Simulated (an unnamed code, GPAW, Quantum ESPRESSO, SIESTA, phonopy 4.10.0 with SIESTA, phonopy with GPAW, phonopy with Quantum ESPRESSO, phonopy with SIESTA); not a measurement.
# CsPbCl3 (Pm-3m): frozen phonons in the unit cell, part 2 of 2

Aim: the zone-centre modes of CsPbCl3 (Pm-3m) from the forces on displaced atoms, in more than one program.

Quantum ESPRESSO 7.5; DFT LDA, plane waves, GBRV ultrasoft pseudopotentials (first level; the others are named where they enter).

So far, highest optical zone-centre mode (no LO-TO term) (cm⁻¹): step 5 (force constants by phonopy, Quantum ESPRESSO LDA (own cell)) 163; step 8 (from forces to phonons, GPAW LDA (own cell)) 161.

### Step 11. Forces on displaced atoms, SIESTA LDA DZP (own cell)

Input file forces.py:

```python
import os
import numpy as np
from ase.io import read, write
from ase.units import Rydberg
from ase.calculators.siesta import Siesta
from ase.calculators.siesta.parameters import Species
from glob import glob

def calculator(label):
    return Siesta(label='siesta', directory=label, command='mpirun -n 4 siesta < PREFIX.fdf > PREFIX.out', xc='PW92', basis_set='DZP',
                  energy_shift=0.005 * Rydberg, mesh_cutoff=800 * Rydberg, spin='non-polarized', pseudo_path=os.path.abspath('pseudo'), symlink_pseudos=True,
                  species=[Species(symbol=e, basis_set='DZP', pseudopotential=e + '.psml') for e in ['Cs', 'Pb', 'Cl']],
                  fdf_arguments={'kgrid.MonkhorstPack': ['6 0 0 0.0', '0 6 0 0.0', '0 0 6 0.0'], 'SCF.DM.Tolerance': 1e-6, 'MaxSCFIterations': 200, 'SCF.MustConverge': True,
                                 'ElectronicTemperature': '0.01 eV', 'SCF.Mixer.Weight': 0.2, 'SCF.Mixer.History': 8, 'Diag.ParallelOverK': True,
                                 'Grid.CellSampling': ['0.5 0.5 0.0', '0.5 0.0 0.5', '0.0 0.5 0.5']})

forces = []
for name in sorted(glob('POSCAR-*')):
    atoms = read(name, format='vasp')
    atoms.calc = calculator(name.replace('POSCAR', 'disp'))
    forces.append(atoms.get_forces())
    print(name, 'energy', round(atoms.get_potential_energy(), 6), 'eV  largest force', round(float(abs(forces[-1]).max()), 5), 'eV/A', flush=True)
np.save('forces.npy', np.array(forces))
```

Input file POSCAR:

```
Cs Pb Cl
 1.0000000000000000
     5.5363206999999983    0.0000000000000000    0.0000000000000000
     0.0000000000000000    5.5363206999999983    0.0000000000000000
     0.0000000000000000    0.0000000000000000    5.5363206999999983
 Cs  Pb  Cl 
   1   1   3
Direct
  0.0000000000000000  0.0000000000000000  0.0000000000000000
  0.5000000000000000  0.5000000000000000  0.5000000000000000
  0.5000000000000000  0.5000000000000000  0.0000000000000000
  0.0000000000000000  0.5000000000000000  0.5000000000000000
  0.5000000000000000  0.0000000000000000  0.5000000000000000
```

Input file displace.py:

```python
import phonopy
from phonopy.interface.calculator import read_crystal_structure, write_supercells_with_displacements

cell, info = read_crystal_structure('POSCAR', interface_mode='vasp')
ph = phonopy.Phonopy(cell, supercell_matrix=[1, 1, 1], primitive_matrix='P')
ph.generate_displacements(distance=0.02)
write_supercells_with_displacements('vasp', ph.supercell, ph.supercells_with_displacements)
ph.save('phonopy_disp.yaml')
print(len(ph.supercells_with_displacements), 'displaced supercells of', len(ph.supercell), 'atoms')
```

Run with:

```bash
$ python displace.py
$ python forces.py
```

Worked out from the results:

```yaml
net_force_left_over_by_displaced_cell: 0, 2.30e-4, 2.00e-5 eV/Å
```

The largest force components lie between 0.0034 and 0.079 eV/Å; forces this small want a tight SCF.

### Step 12. Force constants by phonopy, SIESTA LDA DZP (own cell)

Input file phonons.py:

```python
import numpy as np
import phonopy

ph = phonopy.load('phonopy_disp.yaml', produce_fc=False, is_nac=False)
f = np.load('forces.npy')
ph.forces = f - f.mean(axis=1, keepdims=True)
ph.produce_force_constants()
ph.symmetrize_force_constants()
ph.run_qpoints([[0, 0, 0]])
print('THz', np.round(ph.qpoints.frequencies[0], 3))
ph.set_irreps([0, 0, 0], degeneracy_tolerance=0.05)
ph.show_irreps()
```

Run with:

```bash
$ python phonons.py
```

Worked out from the results:

```
highest optical zone-centre mode (no LO-TO term) : 188.3 cm⁻¹
lowest optical zone-centre mode                  : -27.02 cm⁻¹
```

No LO-TO term; unit eigenvectors of the mass-weighted matrix. Modes at Γ, with each element's share of the kinetic energy (negative means imaginary):

| mode | frequency (cm⁻¹) | symmetry | Cs % | Pb % | Cl % |
| --- | --- | --- | --- | --- | --- |
| 1 | -27.0 | T2u | 0 | 0 | 100 |
| 2 | -27.0 | T2u | 0 | 0 | 100 |
| 3 | -27.0 | T2u | 0 | 0 | 100 |
| 4 | -23.9 | T1u | 30 | 0 | 69 |
| 5 | -23.9 | T1u | 30 | 0 | 69 |
| 6 | -23.9 | T1u | 30 | 0 | 69 |
| 7 | 0.0 | T1u | 30 | 46 | 24 |
| 8 | 0.0 | T1u | 30 | 46 | 24 |
| 9 | 0.0 | T1u | 30 | 46 | 24 |
| 10 | 31.9 | T1u | 40 | 40 | 20 |
| 11 | 31.9 | T1u | 40 | 40 | 20 |
| 12 | 31.9 | T1u | 40 | 40 | 20 |
| 13 | 188.3 | T1u | 0 | 13 | 87 |
| 14 | 188.3 | T1u | 0 | 13 | 87 |
| 15 | 188.3 | T1u | 0 | 13 | 87 |

Displacements in mode 1 (-27.0 cm⁻¹), the largest set to 1:
```
Cs1  0.00  0.00  0.00
Pb2  0.00  0.00  0.00
Cl3  1.00  0.03  0.00
Cl4  0.00 -0.03  0.11
Cl5 -1.00  0.00 -0.11
```

Displacements in mode 6 (-23.9 cm⁻¹), the largest set to 1:
```
Cs1 -0.48  0.10  0.16
Pb2 -0.03  0.01  0.01
Cl3  1.00 -0.21  0.00
Cl4 -0.01 -0.21 -0.33
Cl5  1.00  0.00 -0.33
```

The highest optical mode goes from 163 cm⁻¹ in the first level to 188 cm⁻¹, in a cell 1.1 % larger, far more than the cell should explain.

### Step 13. Side by side: Quantum ESPRESSO LDA GBRV ultrasoft 40 (own cell) and SIESTA LDA DZP (own cell)

Numbers from this step:

```
root-mean-square difference : 14.03 cm⁻¹
largest difference          : 25.14 cm⁻¹
```

Optical modes, paired by symmetry label. Frequencies side by side, by row:

| q (reciprocal lattice) | mode | Quantum ESPRESSO LDA GBRV ultrasoft 40 (own cell) (cm⁻¹) | SIESTA LDA DZP (own cell) (cm⁻¹) |
| --- | --- | --- | --- |
| 0 0 0 | 1 | -29.21 | -23.87 |
| 0 0 0 | 2 | -29.21 | -23.87 |
| 0 0 0 | 3 | -29.21 | -23.87 |
| 0 0 0 | 4 | -21.77 | -27.02 |
| 0 0 0 | 5 | -21.77 | -27.02 |
| 0 0 0 | 6 | -21.77 | -27.02 |
| 0 0 0 | 10 | 41.9 | 31.94 |
| 0 0 0 | 11 | 41.9 | 31.94 |
| 0 0 0 | 12 | 41.9 | 31.94 |
| 0 0 0 | 13 | 163.1 | 188.3 |
| 0 0 0 | 14 | 163.1 | 188.3 |
| 0 0 0 | 15 | 163.1 | 188.3 |

The largest difference on the solved modes is 25.1 cm⁻¹, 15 % of the first level's highest frequency, on a mode that goes from 163 to 188 cm⁻¹.

### Step 14. The ladder

Results are set side by side.

Optical modes at the zone centre, no LO-TO term. Levels:

| level | volume (Å³/atom) | highest (cm⁻¹) | median (cm⁻¹) | lowest optical (cm⁻¹) | imaginary modes |
| --- | --- | --- | --- | --- | --- |
| Quantum ESPRESSO LDA GBRV ultrasoft 40 (own cell) | 33.56 | 163.1 | 10.1 | -29.2 | 6 |
| GPAW LDA 600 (own cell) | 33.53 | 160.5 | 11.3 | -27 | 6 |
| SIESTA LDA DZP (own cell) | 33.94 | 188.3 | 4 | -27 | 6 |

The highest mode spans 160.5 to 188.3 cm⁻¹ over the rows.

### Step 15. Summary of results

- space group after relaxation: Pm-3m
- highest and lowest optical mode, Quantum ESPRESSO LDA GBRV ultrasoft 40 (own cell): 163 and -29 cm⁻¹
- highest and lowest optical mode, GPAW LDA 600 (own cell): 160 and -27 cm⁻¹
- highest and lowest optical mode, SIESTA LDA DZP (own cell): 188 and -27 cm⁻¹
- highest optical zone-centre mode (no LO-TO term) (first level): 163.1 cm⁻¹

What this shows: With Quantum ESPRESSO LDA the optical modes of CsPbCl3 at the zone centre run from 29i to 163 cm⁻¹, so the structure is a saddle point at this level. Without the LO-TO term the highest polar mode is the transverse one. Each in its own relaxed cell, GPAW LDA 600 misses Quantum ESPRESSO LDA GBRV ultrasoft 40 by 1.2 %, and SIESTA LDA DZP, the farthest, misses it by 8.6 % of its highest frequency (root mean square). GPAW LDA 600 (own cell) and SIESTA LDA DZP (own cell) stand 9.4 % apart by the same measure. Imaginary modes count as negative numbers here; near zero a small change of the force constants moves a frequency far, so these shares overstate differences in soft modes and another measure could rank the levels otherwise. Where modes are paired by rank, a crossing of modes can hide larger changes than these shares show. Every level has imaginary modes at the zone centre, so this structure is a saddle point. No LO-TO term was added to the displaced-cell results, so polar modes near Γ lack their splitting. These are harmonic frequencies at zero temperature: anharmonic shifts and linewidths and thermal expansion are left out. Spin-orbit coupling is left out, which can matter for the heavy elements here. The unnamed code's run uses PAW files made for PBE under another functional.

[Host names and launcher messages were left out of these logs when they were recorded.]

[Logs are printed without paths, hosts, clocks, repeated set-up lines and the standing remarks that a program may print on its own settings, such as how far it seeks lower states.]

[Hosts, paths, dates, database ids (printed as entryN), source tags and the programs' standing remarks are cut or masked in the printed files.]
